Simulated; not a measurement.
# AlAs (F-43m): phonon inputs changed, part 2 of 3

Wanted: the effect of changed and faulty phonon settings on AlAs (F-43m).

DFT LDA, scalar-relativistic, plane waves, PAW; PAW set soft_1.

So far, highest frequency on the path or at a solved wavevector (cm⁻¹): step 3 (the dispersion) 394.

## 4. Test: a smaller cell

The change under test: a smaller cell. A smaller cell should stiffen most modes. Against the base run the input also has a 2×2×2 q mesh, its own field response in place of the typed tensors and a cap on SCF iterations.

input.yaml reads:

```yaml
crystal:
  lattice:
    - [0.0, 2.6737148584, 2.6737148584]
    - [2.6737148584, 0.0, 2.6737148584]
    - [2.6737148584, 2.6737148584, 0.0]
  atoms:
    - { symbol: Al, position: [0.0, 0.0, 0.0] }
    - { symbol: As, position: [0.25, 0.25, 0.25] }
kpoints:
  mp_grid: { grid: [12, 12, 12] }
hamiltonian:
  xc: lda
  pseudopotentials: { kind: paw, paw: { folder: soft_1 }, xc_functional: pbe }
scf:
  occupations: { method: fixed }
  max_iter: 70
output:
  eigenvalues: true
phonons:
  method: dfpt
  dielectric: true
  rigid_motions: translations
  qmesh: [2, 2, 2]
  temperatures: { t_max: 1000, t_step: 50 }
  qpath:
    path:
      - [[0.0, 0.0, 0.0], [-0.5, -0.5, 0.0], [-0.375, -0.375, 0.25]]
      - [[-0.375, 0.0, 0.375], [0.0, 0.0, 0.0], [0.0, 0.0, 0.5], [-0.5, -0.25, 0.25], [-0.5, -0.5, 0.0]]
    npoints: 10
```

On the command line:

```sh
dft run input.yaml --threads 4 --pin off --max-ram 10240MiB --backend cpu --events-out ev --progress --plain --runs-dir out
```

Numbers of over 12 decimals in the logs are rounded to 6 here.

Log:

```text
[...]
Crystal: 2 atoms, lattice volume = 38.227 Å³
Basis set: ecut = 420 eV, 725 PW (Γ), exchange–correlation on 54×54×54 points (8 copies of the dense FFT grid, shifted against one another)
Bands: 13, of which v1, the nominal top of the filled ones, is band 9 counted from 1 (8 counted from 0)
Symmetry: 24 space group operations
k-points: 280 of 1728 (irreducible under 4 space group operations, time reversal used)
[...]
SCF iter   1: F=—  HF=-5287.568683 eV  |F-HF|=—  |Δ(HF+E_count)|=         —  Δρ=4.58e-2  dr2=9.00e-1  ethr=3.10e-3  ⟨swp⟩=4.5  Hψ=18867  notcnv=0  defer=519
[...]
SCF iter   8: F=-5287.216957 eV  HF=-5287.216957 eV  |F-HF|=0.00e0  |Δ(HF+E_count)|=  4.82e-11  Δρ=5.04e-8  dr2=3.11e-13  ethr=1.00e-12  ⟨swp⟩=4.0  Hψ=16861  notcnv=0
SCF 1 converged in 8 iterations: F = -5287.216957 eV  dr2 = 3.11e-13
[...]
Bands: 10, of which v1, the nominal top of the filled ones, is band 9 counted from 1 (8 counted from 0)
k-points: 182 of 1728 (irreducible under 6 space group operations, time reversal used)
[...]
Eigensolver: Dense (182 Hₖ)
SCF iter   1: F=—  HF=-5287.216081 eV  |F-HF|=—  |Δ(HF+E_count)|=         —  Δρ=8.12e-5  dr2=8.34e-7  ethr=1.00e-1
[...]
SCF iter   3: F=-5287.216081 eV  HF=-5287.216081 eV  |F-HF|=2.67e-8  |Δ(HF+E_count)|=   7.12e-8  Δρ=9.54e-6  dr2=2.00e-8  ethr=1.66e-9
SCF 1 converged in 3 iterations: F = -5287.216081 eV  dr2 = 2.00e-8
[...]
SCF converged after 8 iterations
Free energy (F): -5287.216957 eV
[...]
Internal energy: -5287.216957 eV  (E = F + TS)
E sigma→0 (E₀):  -5287.216957 eV
Fermi energy:    7.835880 eV
[...]
--- Band table (eV; the first three rows and the last of 280) ---
  k-point 0: bands = [... 5 lower, -5.1174, 7.8359, 7.8359, 7.8359, 11.0951, 12.4107, 12.4107, 12.4107]
  k-point 1: bands = [... 5 lower, -5.0337, 7.0443, 7.7464, 7.7464, 11.4907, 12.5716, 12.5716, 12.6475]
  k-point 2: bands = [... 5 lower, -4.7883, 5.5764, 7.5306, 7.5306, 11.4039, 12.9037, 12.9037, 13.8504]
  k-point 279: bands = [... 5 lower, -2.5178, 2.2641, 3.9446, 4.3960, 12.1547, 14.0435, 14.0856, 14.2986]
[...]
ASR residual: 1.277e-5 → 0.000e0 eV/Å²; symmetrization residual: 2.369e-6 eV/Å²
  ASR residual per site (eV/Å²): 9.40e-7 1.28e-5
  Γ frequencies (cm⁻¹): 0.00 0.00 0.00 427.25 427.25 427.25
  ε∞ (high-frequency dielectric tensor):
        8.905467    -0.000000    -0.000000
       -0.000000     8.905467     0.000000
       -0.000000     0.000000     8.905467
  ε⁰ (static dielectric tensor: ions relaxed, cell fixed):
       10.397983    -0.000000    -0.000000
       -0.000000    10.397983    -0.000000
       -0.000000    -0.000000    10.397983
  ε⁰ − ε∞ (ionic part):
        1.492516    -0.000000    -0.000000
       -0.000000     1.492516    -0.000000
       -0.000000    -0.000000     1.492516
[...]
Born effective charges Z* (e; rows j = field, columns β = displacement):
    site 0:
         2.04908   -0.00000   -0.00000
         0.00000    2.04908   -0.00000
         0.00000    0.00000    2.04908
    site 1:
        -2.04908    0.00000    0.00000
        -0.00000   -2.04908    0.00000
        -0.00000   -0.00000   -2.04908
  Z* charge neutrality: 4.983e-5 e pre-enforcement
  solved inside a basis spanned on kpoints, on 12×12×12 k-points, its susceptibility summed on 16×16×16: ε∞ is read to err by 2.4e-2, Z* by 1.6e-2 e (field_mesh: kpoints solves on kpoints); Z* is corrected for what the basis lacks
  optical modes at Γ without the LO–TO term, one row a degenerate level:
      ω (cm⁻¹)  modes    IR ((D/Å)²/amu)
        427.25      3            14.6492
  optical modes at Γ + LO–TO along q̂ = [1.0000, 0.0000, 0.0000]:
      ω (cm⁻¹)  modes    IR ((D/Å)²/amu)
        427.25      2             9.7661
        461.66      1             4.8831
  optical modes at Γ + LO–TO along q̂ = [0.0000, 1.0000, 0.0000]:
      ω (cm⁻¹)  modes    IR ((D/Å)²/amu)
        427.25      2             9.7661
        461.66      1             4.8831
  optical modes at Γ + LO–TO along q̂ = [0.0000, 0.0000, 1.0000]:
      ω (cm⁻¹)  modes    IR ((D/Å)²/amu)
        427.25      2             9.7661
        461.66      1             4.8831
--- Phonons (arbitrary-q DFPT): 3 irreducible q on the 2×2×2 mesh ---
[...]
interpolated dispersion: 63 rows × 6 modes
[...]
```

The job ended after 46 s (4 threads of Arm Neoverse V2, shared host; peak memory 0.96 GiB; 2.9 min of CPU time).

The run finished. A setting was moved off its sound value on purpose, so it serves as a test and not as the result.

The fault put into the input: a cell 5 % too short on each side.

## 5. Test: quadrupoles on

The change under test: quadrupoles on. Quadrupoles are the next order of the long-range response. Against the base run the input also has its own field response in place of the typed tensors and no q mesh.

input.yaml, the sections that differ from step 4:

```yaml
crystal:
  lattice:
    - [0.0, 2.8144366931, 2.8144366931]
    - [2.8144366931, 0.0, 2.8144366931]
    - [2.8144366931, 2.8144366931, 0.0]
  atoms:
    - { symbol: Al, position: [0.0, 0.0, 0.0] }
    - { symbol: As, position: [0.25, 0.25, 0.25] }
scf:
  occupations: { method: fixed }
phonons:
  method: dfpt
  dielectric: true
  rigid_motions: translations
  dynamical_quadrupoles: true
# kpoints, hamiltonian, output: as in step 4
```

Log:

```text
[...]
Crystal: 2 atoms, lattice volume = 44.587 Å³
Basis set: ecut = 420 eV, 893 PW (Γ), exchange–correlation on 54×54×54 points (8 copies of the dense FFT grid, shifted against one another)
Bands: 13, of which v1, the nominal top of the filled ones, is band 9 counted from 1 (8 counted from 0)
Symmetry: 24 space group operations
k-points: 280 of 1728 (irreducible under 4 space group operations, time reversal used)
[...]
SCF iter   1: F=—  HF=-5287.760356 eV  |F-HF|=—  |Δ(HF+E_count)|=         —  Δρ=3.80e-2  dr2=7.68e-1  ethr=3.10e-3  ⟨swp⟩=4.6  Hψ=18741  notcnv=0  defer=493
[...]
SCF iter   8: F=-5287.495888 eV  HF=-5287.495888 eV  |F-HF|=0.00e0  |Δ(HF+E_count)|=  4.00e-11  Δρ=1.12e-7  dr2=4.18e-12  ethr=1.00e-12  ⟨swp⟩=7.3  Hψ=21169  notcnv=0
SCF 1 converged in 8 iterations: F = -5287.495888 eV  dr2 = 4.18e-12
[...]
WARN: field response: the 12×12×12 k-mesh looks too coarse for the field response at k = (0.0000, 0.0000, 0.0000), direct gap 1.984 eV: take ε∞, Z* and everything formed from them as unconverged in the mesh. The response there varies over an interband length of 3.49 Å as this mesh's differences read it, which a coarse mesh reads short; the mesh's real-space period, 47.8 Å, is under 14 times that, 48.8 Å: field_mesh: auto, beside no phonons.dynamical_quadrupoles, solves it inside a basis that this mesh spans and, under method: fd, where it gets none, on a denser mesh; else type a denser kpoints.mp_grid, and compare
phonons.dynamical_quadrupoles, q = [0.0162, 0.0265, 0.0224]: solved on the whole k mesh, with every displacement of the atoms that it solves, because it does not carry the k mesh onto itself
[...]
SCF converged after 8 iterations
Free energy (F): -5287.495888 eV
[...]
Internal energy: -5287.495888 eV  (E = F + TS)
E sigma→0 (E₀):  -5287.495888 eV
Fermi energy:    6.043988 eV
[...]
--- Band table (eV; the first three rows and the last of 280) ---
  k-point 0: bands = [... 5 lower, -5.9591, 6.0440, 6.0440, 6.0440, 8.0283, 10.3417, 10.3417, 10.3417]
  k-point 1: bands = [... 5 lower, -5.8896, 5.2413, 5.9668, 5.9668, 8.5724, 10.4488, 10.4804, 10.4804]
  k-point 2: bands = [... 5 lower, -5.6872, 3.9069, 5.7786, 5.7786, 8.8268, 10.7800, 10.7800, 11.2211]
  k-point 279: bands = [... 5 lower, -3.9289, 0.9115, 2.7916, 3.1605, 10.3060, 11.7052, 11.7311, 12.0527]
[...]
ASR residual: 5.351e-5 → 0.000e0 eV/Å²; symmetrization residual: 5.693e-6 eV/Å²
  ASR residual per site (eV/Å²): 9.45e-6 5.35e-5
  Γ frequencies (cm⁻¹): 0.00 0.00 0.00 358.35 358.35 358.35
  ε∞ (high-frequency dielectric tensor):
        9.405799     0.000000    -0.000000
       -0.000000     9.405799     0.000000
       -0.000000     0.000000     9.405799
  ε⁰ (static dielectric tensor: ions relaxed, cell fixed):
       11.404998    -0.000000    -0.000000
       -0.000000    11.404998     0.000000
       -0.000000     0.000000    11.404998
  ε⁰ − ε∞ (ionic part):
        1.999199    -0.000000     0.000000
       -0.000000     1.999199     0.000000
        0.000000     0.000000     1.999199
[...]
Born effective charges Z* (e; rows j = field, columns β = displacement):
    site 0:
         2.14821   -0.00000    0.00000
         0.00000    2.14821   -0.00000
         0.00000   -0.00000    2.14821
    site 1:
        -2.14821    0.00000   -0.00000
        -0.00000   -2.14821    0.00000
        -0.00000    0.00000   -2.14821
  Z* charge neutrality: 1.874e-6 e pre-enforcement
  k-mesh period / interband length: 47.8 Å / 3.49 Å = 13.70 at k = (0.0000, 0.0000, 0.0000), direct gap 1.984 eV — UNDER 14: by this measure the k-mesh is too coarse for the response
  optical modes at Γ without the LO–TO term, one row a degenerate level:
      ω (cm⁻¹)  modes    IR ((D/Å)²/amu)
        358.35      3            16.1009
  optical modes at Γ + LO–TO along q̂ = [1.0000, 0.0000, 0.0000]:
      ω (cm⁻¹)  modes    IR ((D/Å)²/amu)
        358.35      2            10.7339
        394.61      1             5.3670
  optical modes at Γ + LO–TO along q̂ = [0.0000, 1.0000, 0.0000]:
      ω (cm⁻¹)  modes    IR ((D/Å)²/amu)
        358.35      2            10.7339
        394.61      1             5.3670
  optical modes at Γ + LO–TO along q̂ = [0.0000, 0.0000, 1.0000]:
      ω (cm⁻¹)  modes    IR ((D/Å)²/amu)
        358.35      2            10.7339
        394.61      1             5.3670
  Dynamical quadrupoles Q (e·Å), at zero macroscopic field:
    site 0          xx        yy        zz        yz        xz        xy
      x        -0.0000   -0.0000   -0.0000    6.8526   -0.0000    0.0000
      y         0.0000    0.0000    0.0000    0.0000    6.8526   -0.0000
      z        -0.0000   -0.0000    0.0000    0.0000    0.0000    6.8526
    site 1          xx        yy        zz        yz        xz        xy
      x         0.0000    0.0000    0.0000   -2.9587    0.0000   -0.0000
      y        -0.0000    0.0000   -0.0000   -0.0000   -2.9587    0.0000
      z         0.0000    0.0000    0.0000   -0.0000   -0.0000   -2.9587
  Q's dependence on the step in q: 3.38e-2 e·Å; a scale of what the loops' stops leave: 3.73e-4 e·Å; fit residual: 1.06e-4 e·Å
  Born charges from the same solves miss those of the field response on the same k-mesh (before the sum rule is enforced) by 3.65e-3 e
  Clamped-ion proper piezoelectric tensor, from the sum of Q over the cell (C/m²):
                    xx        yy        zz        yz        xz        xy
      x        0.00000  -0.00000  -0.00000  -0.69961   0.00000  -0.00000
      y       -0.00000   0.00000  -0.00000   0.00000  -0.69961   0.00000
      z        0.00000  -0.00000   0.00000  -0.00000   0.00000  -0.69961
```

Wall time 15 min (4 threads); peak memory 6.1 GiB.

This step gave:

| Item | Value |
| --- | --- |
| sum-rule residual before enforcement | 5.35e-5 eV/Å² |
| miss of the charge sum rule | 1.87e-6 e |
| mean high-frequency dielectric constant | 9.406 |
| mean static dielectric constant | 11.40 |
| top of the zone-centre spectrum with the field | 394.6 cm⁻¹ |

Without the LO-TO term. Patterns of degenerate modes are one choice out of their space. The modes at Γ (shares of kinetic energy by element, %):

```csv
mode,frequency (cm⁻¹),symmetry,Al %,As %
1,0.0,acoustic,26,74
2,0.0,acoustic,26,74
3,0.0,acoustic,26,74
4,358.4,T2,74,26
5,358.4,T2,74,26
6,358.4,T2,74,26
```

With quadrupoles on the modes at Γ move by less than 0.1 cm⁻¹.

## 6. Test: a typed displacement of 0.0005 Å

The change under test: a typed displacement of 0.0005 Å. A short step drowns in force noise and a long one picks up anharmonic terms. Against the base run the input also has finite displacements, to which this key belongs, in place of linear response, in a 2×2×2 supercell and no typed dielectric and Born tensors.

input.yaml, the sections that differ from step 5:

```yaml
phonons:
  method: fd
  supercell: [2, 2, 2]
  temperatures: { t_max: 1000, t_step: 50 }
  qpath:
    path:
      - [[0.0, 0.0, 0.0], [-0.5, -0.5, 0.0], [-0.375, -0.375, 0.25]]
      - [[-0.375, 0.0, 0.375], [0.0, 0.0, 0.0], [0.0, 0.0, 0.5], [-0.5, -0.25, 0.25], [-0.5, -0.5, 0.0]]
    npoints: 10
  amplitude: 0.0005
# crystal, kpoints, hamiltonian, scf, output: as in step 5
```

Log:

```text
[...]
Crystal: 16 atoms, lattice volume = 356.693 Å³
Basis set: ecut = 420 eV, 6879 PW (Γ)
Bands: 88, of which v1, the nominal top of the filled ones, is band 72 counted from 1 (71 counted from 0)
Symmetry: 192 space group operations
k-points: 16 of 216 (time reversal used)
[...]
SCF iter   1: F=—  HF=-42299.967102 eV  |F-HF|=—  |Δ(HF+E_count)|=         —  Δρ=5.11e-9  dr2=1.40e-13  ethr=1.00e-12  ⟨swp⟩=3.0  Hψ=3604  notcnv=0
[...]
SCF iter   2: F=-42299.967102 eV  HF=-42299.967102 eV  |F-HF|=0.00e0  |Δ(HF+E_count)|=  7.28e-12  Δρ=2.16e-9  dr2=2.30e-14  ethr=1.00e-12  ⟨swp⟩=3.8  Hψ=3824  notcnv=0
SCF 1 converged in 2 iterations: F = -42299.967102 eV  dr2 = 2.30e-14
[...]
Crystal: 2 atoms, lattice volume = 44.587 Å³
Basis set: ecut = 420 eV, 893 PW (Γ), exchange–correlation on 54×54×54 points (8 copies of the dense FFT grid, shifted against one another)
Bands: 13, of which v1, the nominal top of the filled ones, is band 9 counted from 1 (8 counted from 0)
Symmetry: 24 space group operations
k-points: 280 of 1728 (irreducible under 4 space group operations, time reversal used)
[...]
iter 1 solved again at ethr=8.12e-8 eV; its pass at ethr=3.10e-3 eV (dr2=1.46e-5 eV) is discarded
SCF iter   1: F=—  HF=-5287.495888 eV  |F-HF|=—  |Δ(HF+E_count)|=         —  Δρ=6.71e-7  dr2=1.94e-10  ethr=8.12e-8  ⟨swp⟩=2.3  Hψ=27943  notcnv=0  defer=548
eigensolver tolerance schedule: the retry pair's looser diagonalisation over-reported the residual by 75482.58 of it (diagonalisation noise at an unbounded share of the residual, at the tolerance the schedule requests for it); recorded, not acted on — ethr = c·dr2/N_el stays at c = 1.0e-1
[...]
SCF iter   2: F=—  HF=-5287.495888 eV  |F-HF|=—  |Δ(HF+E_count)|=   2.89e-7  Δρ=5.22e-7  dr2=1.67e-10  ethr=1.08e-12  ⟨swp⟩=3.5  Hψ=7609  notcnv=0  defer=365
SCF iter   3: F=-5287.495888 eV  HF=-5287.495888 eV  |F-HF|=2.55e-11  |Δ(HF+E_count)|=  4.73e-11  Δρ=2.83e-7  dr2=4.12e-11  ethr=1.00e-12  ⟨swp⟩=3.9  Hψ=16142  notcnv=0
SCF 2 converged in 3 iterations: F = -5287.495888 eV  dr2 = 4.12e-11
[...]
Bands: 10, of which v1, the nominal top of the filled ones, is band 9 counted from 1 (8 counted from 0)
k-points: 182 of 1728 (irreducible under 6 space group operations, time reversal used)
[...]
Eigensolver: Dense (182 Hₖ)
SCF iter   1: F=—  HF=-5287.494770 eV  |F-HF|=—  |Δ(HF+E_count)|=         —  Δρ=7.03e-5  dr2=7.85e-7  ethr=1.00e-1
[...]
SCF iter   3: F=-5287.494770 eV  HF=-5287.494770 eV  |F-HF|=3.02e-8  |Δ(HF+E_count)|=   5.99e-8  Δρ=8.27e-6  dr2=2.31e-8  ethr=1.53e-9
SCF 1 converged in 3 iterations: F = -5287.494770 eV  dr2 = 2.31e-8
[...]
Symmetry: 6 space group operations
k-points: 32 of 216 (time reversal used)
[...]
SCF iter   7: F=-42299.967100 eV  HF=-42299.967100 eV  |F-HF|=1.46e-11  |Δ(HF+E_count)|=    0.00e0  Δρ=4.42e-9  dr2=8.76e-14  ethr=1.00e-12  ⟨swp⟩=3.8  Hψ=10819  notcnv=0
SCF 2 converged in 7 iterations: F = -42299.967100 eV  dr2 = 8.76e-14
[...]
SCF iter   2: F=-42299.967100 eV  HF=-42299.967100 eV  |F-HF|=7.28e-12  |Δ(HF+E_count)|=    0.00e0  Δρ=7.78e-9  dr2=1.71e-13  ethr=1.00e-12  ⟨swp⟩=3.5  Hψ=11237  notcnv=0
SCF 3 converged in 2 iterations: F = -42299.967100 eV  dr2 = 1.71e-13
[...]
SCF iter   7: F=-42299.967100 eV  HF=-42299.967100 eV  |F-HF|=0.00e0  |Δ(HF+E_count)|=  1.46e-11  Δρ=4.38e-9  dr2=1.14e-13  ethr=1.00e-12  ⟨swp⟩=5.0  Hψ=8832  notcnv=0
SCF 4 converged in 7 iterations: F = -42299.967100 eV  dr2 = 1.14e-13
[...]
SCF iter   2: F=-42299.967100 eV  HF=-42299.967100 eV  |F-HF|=2.18e-11  |Δ(HF+E_count)|=    0.00e0  Δρ=1.53e-8  dr2=2.32e-13  ethr=1.00e-12  ⟨swp⟩=3.6  Hψ=11126  notcnv=0
SCF 5 converged in 2 iterations: F = -42299.967100 eV  dr2 = 2.32e-13
[...]
SCF converged after 2 iterations
Free energy (F): -42299.967102 eV
[...]
Internal energy: -42299.967102 eV  (E = F + TS)
E sigma→0 (E₀):  -42299.967102 eV
Fermi energy:    6.043989 eV
[...]
--- Band table (eV; the first three rows and the last of 16) ---
  k-point 0: bands = [... 68 lower, 5.2132, 6.0440, 6.0440, 6.0440, 7.3689, 7.3689, 7.3689, 8.0283, ... 12 higher]
  k-point 1: bands = [... 68 lower, 5.2548, 5.2548, 5.9668, 5.9668, 7.6221, 7.6221, 7.6221, 8.1874, ... 12 higher]
  k-point 2: bands = [... 68 lower, 5.3756, 5.3756, 5.7786, 5.7786, 8.0449, 8.0449, 8.0449, 8.3591, ... 12 higher]
  k-point 15: bands = [... 68 lower, 4.8887, 4.8887, 5.1833, 5.1833, 9.0661, 9.0661, 9.4143, 9.4143, ... 12 higher]
--- Phonons: 4 displaced members + reference (amplitude 0.0005 Å, Σ member SCF iterations 18) ---
  symmetry images taken by strict's conditions (phonons.symmetry_images: auto; settled by the asymmetry read); asymmetry of the core-correction force 2.7e-7 eV/Å at the most on a site, 4.2e-6 eV/Å summed over every site of the supercell
  ASR residual: 4.078e-4 → 0.000e0 eV/Å²; symmetrization residual: 5.318e-5 eV/Å²
  largest component of a force at the reference: 6.8e-17 eV/Å
  ASR residual per site (eV/Å²): 1.80e-4 4.08e-4
  Γ frequencies (cm⁻¹): 0.00 0.00 0.00 358.35 358.35 358.35
  Unit cell's response to a homogeneous field: 3 representative field directions (Σ response iterations 15)
  ε∞ (high-frequency dielectric tensor):
        9.438280    -0.000000     0.000000
       -0.000000     9.438280     0.000000
        0.000000     0.000000     9.438280
  ε⁰ (static dielectric tensor): not given — the deck does not say what the cell's rigid motions are, and on a molecule in a box or a wire the rigid rotations would enter the sum over the modes at Γ. For a crystal or a slab, whose only rigid motions are the translations, set phonons.rigid_motions: translations.
  Born effective charges Z* (e; rows j = field, columns β = displacement):
    site 0:
         2.14806    0.00000   -0.00000
        -0.00000    2.14806   -0.00000
         0.00000   -0.00000    2.14806
    site 1:
        -2.14806   -0.00000    0.00000
         0.00000   -2.14806    0.00000
        -0.00000    0.00000   -2.14806
  Z* charge neutrality: 4.138e-5 e pre-enforcement
  solved inside a basis spanned on the 12×12×12 k-mesh, on 12×12×12 k-points, its susceptibility summed on 16×16×16: ε∞ is read to err by 2.7e-2, Z* by 1.6e-2 e; Z* is corrected for what the basis lacks
  optical modes at Γ without the LO–TO term, one row a degenerate level:
      ω (cm⁻¹)  modes    IR ((D/Å)²/amu)
        358.35      3            16.0987
  optical modes at Γ + LO–TO along q̂ = [1.0000, 0.0000, 0.0000]:
      ω (cm⁻¹)  modes    IR ((D/Å)²/amu)
        358.35      2            10.7325
        394.48      1             5.3662
  optical modes at Γ + LO–TO along q̂ = [0.0000, 1.0000, 0.0000]:
      ω (cm⁻¹)  modes    IR ((D/Å)²/amu)
        358.35      2            10.7325
        394.48      1             5.3662
  optical modes at Γ + LO–TO along q̂ = [0.0000, 0.0000, 1.0000]:
      ω (cm⁻¹)  modes    IR ((D/Å)²/amu)
        358.35      2            10.7325
        394.48      1             5.3662
[...]
```

Run time: 90 s. Hardware: 4 threads; peak memory 1.7 GiB.

Numbers from this step:

```yaml
atoms_in_the_supercell: 16
sum_rule_residual_before_enforcement: 4.08e-4 eV/Å²
miss_of_the_charge_sum_rule: 4.14e-5 e
estimated_error_of_the_dielectric_tensor: 0.02658
estimated_error_of_the_born_charges: 0.01555 e
mean_frequency: 237.8 cm⁻¹
debye_temperature_second_moment: 497 K
logarithmic_mean_frequency: 197.1 cm⁻¹
mean_high_frequency_dielectric_constant: 9.438
top_of_the_zone_centre_spectrum_with_the_field: 394.5 cm⁻¹
zero_point_energy_per_atom: 44.23 meV
heat_capacity_at_300_k: 21.92 J/(mol atoms K)
vibrational_entropy_at_300_k: 27.95 J/(mol atoms K)
```

(Continued in part 3 of 3.)

[Logs are printed without paths, hosts, clocks, repeated set-up lines and the standing remarks that a program may print on its own settings, such as how far it seeks lower states.]

[Hosts, paths, dates, database ids (printed as entryN), source tags and the programs' standing remarks are cut or masked in the printed files.]
